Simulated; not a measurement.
Related calculations, starting from Zn3SbN3 (Cm).

```xyz
7
Lattice="3.3939 -3.2832 0.0000 3.3939 3.2832 0.0000 -3.2156 0.0000 4.5561" Properties=species:S:1:pos:R:3 pbc="T T T"
Zn    3.9825    0.0000    0.5380
Zn    1.9629   -1.4484    2.3684
Zn    1.9629    1.4484    2.3684
Sb    0.4030    0.0000    0.0110
N     3.6280    1.7435    1.3663
N     3.6280   -1.7435    1.3663
N     2.1311    0.0000    3.7004
```

The cell and positions are those that the Materials Project relaxed with its own functionals (PBE, PBE+U or r2SCAN), kept fixed. Spin-orbit coupling is left out unless a run names it.

Gaps on one mesh (4×4×4 mesh, 423 empty bands, screening to 150 eV, PAW set soft_1 files) as the start is changed. Program: an electronic-structure code.

```csv
run,exact-exchange fraction,start gap (eV),G0W0 gap (eV)
PBE,0,1.432,2.140
PBE with 10 % exact exchange,0.1,2.074,2.418
PBE with 15 % exact exchange,0.15,2.406,2.552
PBE with 35 % exact exchange,0.35,3.783,3.067
PBE with 60 % exact exchange,0.6,5.599,3.671
```

Fit the last column against the exact-exchange fraction by a straight line and predict the withheld run, PBE with 50 % exact exchange (exact-exchange fraction = 0.5). How good is the prediction?

Least squares: the means are x = 0.24 and y = 2.770 eV; Σ(x − x̄)(y − ȳ) = 0.5772 and Σ(x − x̄)² = 0.227, so the slope is 2.543.

G0W0: 2.159 +2.5425 x eV, with an r.m.s. residual of 0.014 eV. It predicts 3.431 eV; the run gave 3.435 eV, a miss of +0.004 eV, 0 % of the range of the series. The miss is well under the scatter of the fit, which is partly luck.

The start's gap rises by 6.97 eV per unit and the G0W0 gap by 2.54 eV, 37 % of it: G0W0 removes part of the dependence on its start, not all.

Limits: not at the basis limit; d shell near the gap, gap tends to lie low; no spin-orbit coupling.

Measured cost of this study's runs, whether or not they are used above (G0W0, Zn3SbN3, 7 atoms, k-mesh 4×4×4, cutoff 420 eV, 423 empty bands, screening cutoff 150 eV, contour deformation), all on 1 × NVIDIA H100 80GB HBM3 (shared by up to 6 runs) with 2 threads of AMD EPYC 7R13 (Zen 3), shared host:

| level | runs | wall time |
| --- | --- | --- |
| PBE | 1 | 53 s |
| PBE-type hybrid | 5 | 2 to 2.7 min each |

[Paths, hosts, dates, memory and timing lines, banners, echoed tables and standing remarks are left out of the program output.]

[Logs are printed without paths, hosts, clocks, repeated set-up lines and the standing remarks that a program may print on its own settings, such as how far it seeks lower states.]

[Runs of the session that timed out or met a known fault of the program may be left out.]

[Cells called generated may have been cut or substituted from an entry of the Crystallography Open Database or the Materials Project.]

[Hosts, paths, dates, database ids (printed as entryN), source tags and the programs' standing remarks are cut or masked in the printed files.]
